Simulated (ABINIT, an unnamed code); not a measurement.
**A GW run on SrCd2P2 (P-3m1) in ABINIT, with inputs changed**

Aim: change inputs of a GW run on SrCd2P2 (P-3m1) and see what moves.

Method: LDA and many-body steps on it, plane waves, in ABINIT 10.8.3.

### Step 1. The starting structure

Symmetry: P-3m1, No. 164, trigonal system. Conventional cell: a = 4.360 Å, b = 4.360 Å, c = 7.312 Å, α = 90.00°, β = 90.00°, γ = 120.00°. Nearest to Sr lie 6 P at 3.13 Å. Nearest to Cd lie 4 P at 2.64 to 2.78 Å. Nearest to P lie 4 Cd at 2.64 to 2.78 Å and 3 Sr at 3.13 Å. Farther neighbours are not listed.

The cell and positions are those that the Materials Project relaxed with its own functionals (PBE, PBE+U or r2SCAN), kept fixed.

### Step 2. Screening, 3×3×2 mesh, 141 bands, screening to 141.5 eV

This step: ABINIT 10.8.3; RPA screening on LDA, plane waves, norm-conserving pseudopotentials.

The RPA dielectric matrix is built and inverted for each q.

Input file run.abi:

```
acell 3*1.0 Angstrom
rprim 
  4.359522220972 0.000000000007 0.000000000000
  -2.179761110492 3.775456991721 0.000000000000
  0.000000000000 0.000000000000 7.311534070000
ntypat 3
znucl 38 48 15
natom 5
typat 1 2 2 3 3
xred 
  0.000000000000 0.000000000000 0.000000000000
  0.333333333333 0.666666666667 0.634871280000
  0.666666666667 0.333333333333 0.365128720000
  0.666666666667 0.333333333333 0.745674790000
  0.333333333333 0.666666666667 0.254325210000
pp_dirpath "pseudos"
pseudos "Sr.upf, Cd.upf, P.upf"
ecut 47
ngkpt 3 3 2
nshiftk 1
shiftk 0 0 0
kptopt 1
chksymbreak 0
istwfk *1
occopt 1
irdwfk 1
optdriver 3
nband 141
ecuteps 5.2
inclvkb 2
awtr 1
symchi 1
indata_prefix "in"
outdata_prefix "out"
tmpdata_prefix "tmp"
```

Command:

```console
$ OMP_NUM_THREADS=1 mpirun -n 8 abinit run.abi > log
```

The program printed:

```text
.Version 10.8.3 of ABINIT. v10.8.2 released Aug 2026.

 Symmetries : space group P-3 m 1 (#164); Bravais hP (primitive hexag.)
[... echo of the input left out ...]
== DATASET  1 ==================================================================
-   mpi_nproc: 8, omp_nthreads: 1 (-1 if OMP is not activated)

--- !DatasetInfo
iteration_state: {dtset: 1, }
dimensions: {natom: 5, nkpt: 6, mband: 141, nsppol: 1, nspinor: 1, nspden: 1, mpw: 12546, }
cutoff_energies: {ecut:  47.0, pawecutdg:  -1.0, }
electrons: {nelect:   6.00000000E+01, charge:   0.00000000E+00, occopt:   1.00000000E+00, tsmear:   1.00000000E-02, }

 SCREENING: Calculation of the susceptibility and dielectric matrices

 Based on a program developped by R.W. Godby, V. Olevano, G. Onida, and L. Reining.
 Incorporated in ABINIT by V. Olevano, G.-M. Rignanese, and M. Torrent.
.Using double precision arithmetic ; gwpc =  8

[... cell and pseudopotentials left out ...]
--------------------------------------------------------------------------------

 ==== K-mesh for the wavefunctions ====
 Number of points in the irreducible wedge :     6
[... list of points left out ...]
 Together with 12 symmetry operations and time-reversal symmetry
 yields    18 points in the full Brillouin Zone.

 ==== Q-mesh for the screening function ====
 Number of points in the irreducible wedge :     6
[... list of points left out ...]
 Together with 12 symmetry operations and time-reversal symmetry
 yields    18 points in the full Brillouin Zone.

 setmesh: FFT mesh size selected  =    30x   30x   60
          total number of points  =        54000

 vcoul_init : cutoff-mode = AUXILIARY_FUNCTION
 q-points for optical limit:   1
     1)      0.000010    0.000020    0.000030

- screening: taking advantage of time-reversal symmetry
- Maximum band index for partially occupied states nbvw = 30
- Remaining bands to be divided among processors   nbcw = 111
- Number of bands treated by each node ~13

 Number of electrons calculated from density =   60.0000; Expected =   60.0000
 average of density, n =  0.073882
 r_s =    1.4784
 omega_plasma =   26.2195 [eV]

 calculating chi0 at frequencies [eV] :
  1    0.000000E+00    0.000000E+00
  2    0.000000E+00    2.621950E+01

--------------------------------------------------------------------------------
  q-point number  1        q = ( 0.000000, 0.000000, 0.000000) [r.l.u.]
--------------------------------------------------------------------------------
[... chi0 elements left out ...]
 For q-point:  0.000010 0.000020 0.000030
  dielectric constant =  96.2407
  dielectric constant without local fields = 104.1342

  Average fulfillment of the sum rule on Im[epsilon] for q-point    1 :     52.73  [%]
[... wings left out ...]
  q-point number  2        q = ( 0.333333, 0.000000, 0.000000) [r.l.u.]
--------------------------------------------------------------------------------
[... chi0 elements left out ...]
  Average fulfillment of the sum rule on Im[epsilon] for q-point    2 :     57.05  [%]

 [... 4 further q-points ...]
```

The job ended after 69 s (8 MPI ranks of Intel Xeon at 2.60GHz (Ice Lake), shared host; peak memory 3.4 GiB).

This step gave:

```yaml
eps_infinity_with_local_fields_on_this_mesh_along_the_program_s_q_direction: 96.24
the_same_without_local_fields: 104.1
plasma_frequency: 26.22 eV
plane_waves_in_the_screening_matrix: 465
```

Local fields lower ε∞ by 8 %. The value itself is an artefact of the mesh, where one narrow direct gap carries too much weight.

### Step 3. Base

The self-energy is evaluated for the states that the input lists, and the levels follow from it, in one-shot runs by the linearised quasiparticle equation.

This step: G0W0 on LDA, plane waves, norm-conserving pseudopotentials.

Changes to run.abi since step 2:

```diff
@@ -26,8 +26,15 @@
 irdwfk 1
-optdriver 3
+optdriver 4
 nband 141
+gwcalctyp 0
+ecutsigx 47
+symsigma 1
+nkptgw 1
+kptgw 
+  0.0000000000 0.0000000000 0.0000000000
+bdgw 
+  29 32
 ecuteps 5.2
-inclvkb 2
-awtr 1
-symchi 1
+irdscr 1
+ppmodel 1
 indata_prefix "in"
```

The program printed:

```text
.Version 10.8.3 of ABINIT. v10.8.2 released Aug 2026.

 Symmetries : space group P-3 m 1 (#164); Bravais hP (primitive hexag.)
[... echo of the input left out ...]
== DATASET  1 ==================================================================
-   mpi_nproc: 8, omp_nthreads: 1 (-1 if OMP is not activated)

--- !DatasetInfo
iteration_state: {dtset: 1, }
dimensions: {natom: 5, nkpt: 6, mband: 141, nsppol: 1, nspinor: 1, nspden: 1, mpw: 12546, }
cutoff_energies: {ecut:  47.0, pawecutdg:  -1.0, }
electrons: {nelect:   6.00000000E+01, charge:   0.00000000E+00, occopt:   1.00000000E+00, tsmear:   1.00000000E-02, }

 SIGMA: Calculation of the GW corrections

 Based on a program developped by R.W. Godby, V. Olevano, G. Onida, and L. Reining.
 Incorporated in ABINIT by V. Olevano, G.-M. Rignanese, and M. Torrent.
.Using double precision arithmetic ; gwpc =  8

[... cell and pseudopotentials left out ...]
--------------------------------------------------------------------------------

 ==== K-mesh for the wavefunctions ====
 Number of points in the irreducible wedge :     6
[... list of points left out ...]
 Together with 12 symmetry operations and time-reversal symmetry
 yields    18 points in the full Brillouin Zone.

 ==== Q-mesh for screening function ====
 Number of points in the irreducible wedge :     6
[... list of points left out ...]
 Together with 12 symmetry operations and time-reversal symmetry
 yields    18 points in the full Brillouin Zone.

 vcoul_init : cutoff-mode = AUXILIARY_FUNCTION
 q-points for optical limit:   1
     1)      0.000010    0.000020    0.000030
 setmesh: FFT mesh size selected  =    45x   45x   90
          total number of points  =       182250

 Number of electrons calculated from density =   60.0000; Expected =   60.0000
 average of density, n =  0.073882
 r_s =    1.4784
 omega_plasma =   26.2195 [eV]

 === KS Band Gaps ===
  >>>> For spin  1
   Minimum direct gap =   0.5089 [eV], located at k-point      :   0.0000  0.0000  0.0000
   Fundamental gap    =   0.5089 [eV], Top of valence bands at :   0.0000  0.0000  0.0000
                                       Bottom of conduction at :   0.0000  0.0000  0.0000
 SIGMA fundamental parameters:
 PLASMON POLE MODEL  1
 number of plane-waves for SigmaX                12505
 number of plane-waves for SigmaC and W            465
 number of plane-waves for wavefunctions         12505
 number of bands                                   141
 number of independent spin polarizations            1
 number of spinorial components                      1
 number of k-points in IBZ                           6
 number of q-points in IBZ                           6
 number of symmetry operations                      12
 number of k-points in BZ                           18
 number of q-points in BZ                           18
 number of frequencies for dSigma/dE                 9
 frequency step for dSigma/dE [eV]                0.25
 number of omega for Sigma on real axis              0
 max omega for Sigma on real axis  [eV]           0.00
 zcut for avoiding poles [eV]                     0.10

 EPSILON^-1 parameters (SCR file):
 dimension of the eps^-1 matrix on file            465
 dimension of the eps^-1 matrix used               465
 number of plane-waves for wavefunctions         12505
 number of bands                                   141
 number of q-points in IBZ                           6
 number of frequencies                               2
 number of real frequencies                          1
 number of imag frequencies                          1

 matrix elements of self-energy operator (all in [eV])

 Perturbative Calculation

--- !SelfEnergy_ee
iteration_state: {dtset: 1, }
kpoint     : [   0.000,    0.000,    0.000, ]
spin       : 1
KS_gap     :    0.509
QP_gap     :    1.187
Delta_QP_KS:    0.678
data: !SigmaeeData |
     Band     E0 <VxcDFT>   SigX SigC(E0)      Z dSigC/dE  Sig(E)    E-E0       E
       29   6.796 -13.067 -14.871   1.562   0.778  -0.286 -13.255  -0.188   6.608
       30   6.796 -13.067 -14.871   1.562   0.778  -0.286 -13.255  -0.188   6.608
       31   7.305 -10.816  -6.518  -3.681   0.794  -0.259 -10.326   0.489   7.794
       32   7.520 -12.469  -8.044  -3.481   0.794  -0.259 -11.720   0.750   8.270

== END DATASET(S) ==============================================================
================================================================================

 -outvars: echo values of variables after computation  --------
           etotal      0.0000000000E+00
            nband         141
             nkpt           6
          spgroup         164
 [... the other variables as echoed above ...]

 Calculation completed.
```

The job ended after 9.8 s (8 MPI ranks; peak memory 2.5 GiB; 76 s of CPU time).

This step gave:

- G0W0 gap on the points computed: 1.186 eV
- starting gap on the mesh: 0.5089 eV
- k of the valence top: 0, 0, 0
- k of the conduction bottom: 0, 0, 0
- Z at the valence top: 0.778
- Z at the conduction bottom: 0.794
- least direct G0W0 gap on the computed points: 1.186 eV

The gap on the mesh goes from 0.51 eV to 1.19 eV, a correction of +0.68 eV.

### Step 4. Smaller part of the screening matrix

Changes to run.abi since step 3:

```diff
@@ -36,3 +36,3 @@
   29 32
-ecuteps 5.2
+ecuteps 1.3
 irdscr 1
```

The program printed:

```text
.Version 10.8.3 of ABINIT. v10.8.2 released Aug 2026.

 Symmetries : space group P-3 m 1 (#164); Bravais hP (primitive hexag.)
[... echo of the input left out ...]
== DATASET  1 ==================================================================
-   mpi_nproc: 8, omp_nthreads: 1 (-1 if OMP is not activated)

--- !DatasetInfo
iteration_state: {dtset: 1, }
dimensions: {natom: 5, nkpt: 6, mband: 141, nsppol: 1, nspinor: 1, nspden: 1, mpw: 12546, }
cutoff_energies: {ecut:  47.0, pawecutdg:  -1.0, }
electrons: {nelect:   6.00000000E+01, charge:   0.00000000E+00, occopt:   1.00000000E+00, tsmear:   1.00000000E-02, }

 SIGMA: Calculation of the GW corrections

 Based on a program developped by R.W. Godby, V. Olevano, G. Onida, and L. Reining.
 Incorporated in ABINIT by V. Olevano, G.-M. Rignanese, and M. Torrent.
.Using double precision arithmetic ; gwpc =  8

[... cell and pseudopotentials left out ...]
--------------------------------------------------------------------------------

 ==== K-mesh for the wavefunctions ====
 Number of points in the irreducible wedge :     6
[... list of points left out ...]
 Together with 12 symmetry operations and time-reversal symmetry
 yields    18 points in the full Brillouin Zone.

 ==== Q-mesh for screening function ====
 Number of points in the irreducible wedge :     6
[... list of points left out ...]
 Together with 12 symmetry operations and time-reversal symmetry
 yields    18 points in the full Brillouin Zone.

 vcoul_init : cutoff-mode = AUXILIARY_FUNCTION
 q-points for optical limit:   1
     1)      0.000010    0.000020    0.000030
 setmesh: FFT mesh size selected  =    45x   45x   90
          total number of points  =       182250

 Number of electrons calculated from density =   60.0000; Expected =   60.0000
[...]
number of k-points in IBZ                           6
 number of q-points in IBZ                           6
 number of symmetry operations                      12
 number of k-points in BZ                           18
 number of q-points in BZ                           18
 number of frequencies for dSigma/dE                 9
 frequency step for dSigma/dE [eV]                0.25
 number of omega for Sigma on real axis              0
 max omega for Sigma on real axis  [eV]           0.00
 zcut for avoiding poles [eV]                     0.10

 EPSILON^-1 parameters (SCR file):
 dimension of the eps^-1 matrix on file            465
 dimension of the eps^-1 matrix used                55
 number of plane-waves for wavefunctions         12505
 number of bands                                   141
 number of q-points in IBZ                           6
 number of frequencies                               2
 number of real frequencies                          1
 number of imag frequencies                          1

 matrix elements of self-energy operator (all in [eV])

 Perturbative Calculation

--- !SelfEnergy_ee
iteration_state: {dtset: 1, }
kpoint     : [   0.000,    0.000,    0.000, ]
spin       : 1
KS_gap     :    0.509
QP_gap     :    1.067
Delta_QP_KS:    0.558
data: !SigmaeeData |
     Band     E0 <VxcDFT>   SigX SigC(E0)      Z dSigC/dE  Sig(E)    E-E0       E
       29   6.796 -13.067 -14.871   1.860   0.793  -0.261 -13.023   0.044   6.840
       30   6.796 -13.067 -14.871   1.860   0.793  -0.261 -13.023   0.044   6.840
       31   7.305 -10.816  -6.518  -3.549   0.805  -0.243 -10.214   0.602   7.907
       32   7.520 -12.469  -8.044  -3.340   0.803  -0.245 -11.598   0.872   8.392

== END DATASET(S) ==============================================================
================================================================================

 -outvars: echo values of variables after computation  --------
           etotal      0.0000000000E+00
            nband         141
             nkpt           6
          spgroup         164
 [... the other variables as echoed above ...]

 Calculation completed.
```

Wall time 5.5 s (8 MPI ranks); peak memory 0.41 GiB.

Numbers from this step:

| Property | Result |
| --- | --- |
| G0W0 gap on the points computed | 1.067 eV |
| starting gap on the mesh | 0.5089 eV |
| k of the valence top | 0, 0, 0 |
| k of the conduction bottom | 0, 0, 0 |
| Z at the valence top | 0.793 |
| Z at the conduction bottom | 0.805 |
| least direct G0W0 gap on the computed points | 1.067 eV |

### Step 5. Unknown plasmon-pole model

Changes to run.abi since step 4:

```diff
@@ -36,5 +36,5 @@
   29 32
-ecuteps 1.3
+ecuteps 5.2
 irdscr 1
-ppmodel 1
+ppmodel 7
 indata_prefix "in"
```

The program printed:

```text
.Version 10.8.3 of ABINIT. v10.8.2 released Aug 2026.

 Symmetries : space group P-3 m 1 (#164); Bravais hP (primitive hexag.)
================================================================================
 Values of the parameters that define the memory need of the present run
     intxc =       0    ionmov =       0      iscf =       7    lmnmax =       6
     lnmax =       6     mgfft =      90  mpssoang =       3    mqgrid =    4265
     natom =       5  nloc_mem =       1    nspden =       1   nspinor =       1
    nsppol =       1      nsym =      12    n1xccc =    2501    ntypat =       3
    occopt =       1   xclevel =       1
-    mband =         141        mffmem =           1         mkmem =           1
       mpw =       12546          nfft =      262440          nkpt =           6
================================================================================
  Rough estimation (10% accuracy) of disk space for files :
================================================================================

--------------------------------------------------------------------------------
------------- Echo of variables that govern the present computation ------------
--------------------------------------------------------------------------------
 -outvars: echo values of preprocessed input variables --------
            acell      1.8897261259E+00  1.8897261259E+00  1.8897261259E+00 Bohr

             bdgw          29      32
      chksymbreak           0
             ecut      4.70000000E+01 Hartree
          ecuteps      5.20000000E+00 Hartree
         ecutsigx      4.70000000E+01 Hartree
          ecutwfn      4.70000000E+01 Hartree
-          fftalg         312
           irdscr           1
           irdwfk           1

              ixc       -1012
[...]
pspatm : epsatm=   23.37058476
         --- l  ekb(1:nproj) -->
[...]
pspatm: atomic psp has been read  and splines computed

- P Generated using ONCVPSP code by D. R. Hamann
- 15.00000   5.00000  180309                  znucl, zion, pspdat
12 -1012 2 -1 1298                            pspcod,pspxc,lmax,lloc,mmax
     nproj     2     2     2
  pspatm : epsatm=    7.03163270
         --- l  ekb(1:nproj) -->
[...]
1    3.452929    0.907117
             2   -3.024864   -0.802189
 pspatm: atomic psp has been read  and splines computed

   4.38150675E+03                                ecore*ucvol(ha*bohr**3)
--------------------------------------------------------------------------------

 ==== K-mesh for the wavefunctions ====
 Number of points in the irreducible wedge :     6
 Reduced coordinates and weights :

     1)     0.00000000E+00  0.00000000E+00  0.00000000E+00       0.05556
     2)     3.33333333E-01  0.00000000E+00  0.00000000E+00       0.33333
     3)     3.33333333E-01  3.33333333E-01  0.00000000E+00       0.11111
[...]
Together with 12 symmetry operations and time-reversal symmetry
 yields    18 points in the full Brillouin Zone.

 ==== Q-mesh for screening function ====
 Number of points in the irreducible wedge :     6
 Reduced coordinates and weights :

[...]
5)     3.33333333E-01  0.00000000E+00  5.00000000E-01       0.33333
     6)     3.33333333E-01  3.33333333E-01  5.00000000E-01       0.11111

 Together with 12 symmetry operations and time-reversal symmetry
 yields    18 points in the full Brillouin Zone.

 vcoul_init : cutoff-mode = AUXILIARY_FUNCTION
 q-points for optical limit:   1
     1)      0.000010    0.000020    0.000030
 setmesh: FFT mesh size selected  =    45x   45x   90
          total number of points  =       182250

 Number of electrons calculated from density =   60.0000; Expected =   60.0000
 average of density, n =  0.073882
 r_s =    1.4784
 omega_plasma =   26.2195 [eV]

--- !BUG
message: |
    Wrong ppm%model: 7

--- !BUG
message: |
    Wrong ppm%model: 7

--- from the log ---
Wrong ppm%model: 7
```

Run time: 4.6 s. Hardware: 8 MPI ranks; peak memory 0.41 GiB.

The run stopped with an error after 4.6 s.

The program's words: Wrong ppm%model: 7

The fault put into this input: unknown plasmon-pole model.

### Step 6. The runs together

Times are wall times on 8 MPI ranks of Intel Xeon at 2.60GHz (Ice Lake), shared host, good to a factor of about two. A run's time includes the screening step that it read.

| run | mesh | bands | screening cutoff (eV) | DFT gap (eV) | gap on the mesh (eV) | direct (eV) | ε∞ used | time |
| --- | --- | --- | --- | --- | --- | --- | --- | --- |
| base | 3×3×2 | 141 | 141.5 | 0.509 | 1.186 | 1.186 | 96.24 | 79 s |
| smaller part of the screening matrix | 3×3×2 | 141 | 35.4 | 0.509 | 1.067 | 1.067 | 96.24 | 75 s |

### Step 7. Results

```json
{
 "base": "1.186 eV",
 "smaller part of the screening matrix": "1.067 eV",
 "known limits": "not at the basis limit; screening runs away on this mesh; no spin-orbit coupling; coarse k mesh"
}
```

In words: Smaller part of the screening matrix: −0.119 eV against base (keys changed: ecuteps). Bands and cutoff are finite, so the gap is not at the basis limit. The miss can reach some tenths of an eV and take either sign; the mesh is an error of its own. In the G0W0 runs levels were corrected at 1 k point alone, so a gap called «on the mesh» is the least over those, and an edge elsewhere would be missed. The 3×3×2 mesh is coarse for this cell, which bears on the long-range parts of exchange and screening. For the LDA start: On this mesh the RPA ε∞ passes 90, more than nearly any semiconductor shows; a coarse mesh does this where one point with a narrow direct gap carries much weight. The screening is then too strong, and the G0W0 gap should not be taken as the material's. The many-body steps are scalar-relativistic: spin-orbit coupling is not in them.

[Paths, hosts, dates, memory and timing lines, banners, echoed tables and standing remarks are left out of the program output.]

[Logs are printed without paths, hosts, clocks, repeated set-up lines and the standing remarks that a program may print on its own settings, such as how far it seeks lower states.]

[Runs of the session that timed out or met a known fault of the program may be left out.]

[Hosts, paths, dates, database ids (printed as entryN), source tags and the programs' standing remarks are cut or masked in the printed files.]

[G0W0 gaps are taken among the corrected bands and points alone; a level outside them can change the order at an edge.]

[Where the unnamed code stands beside ABINIT at settings called matched, ABINIT's density can come from a denser mesh and the files from another edition; pairs whose starting gaps differed by over 0.03 eV were left out, so agreement reads better than it is.]
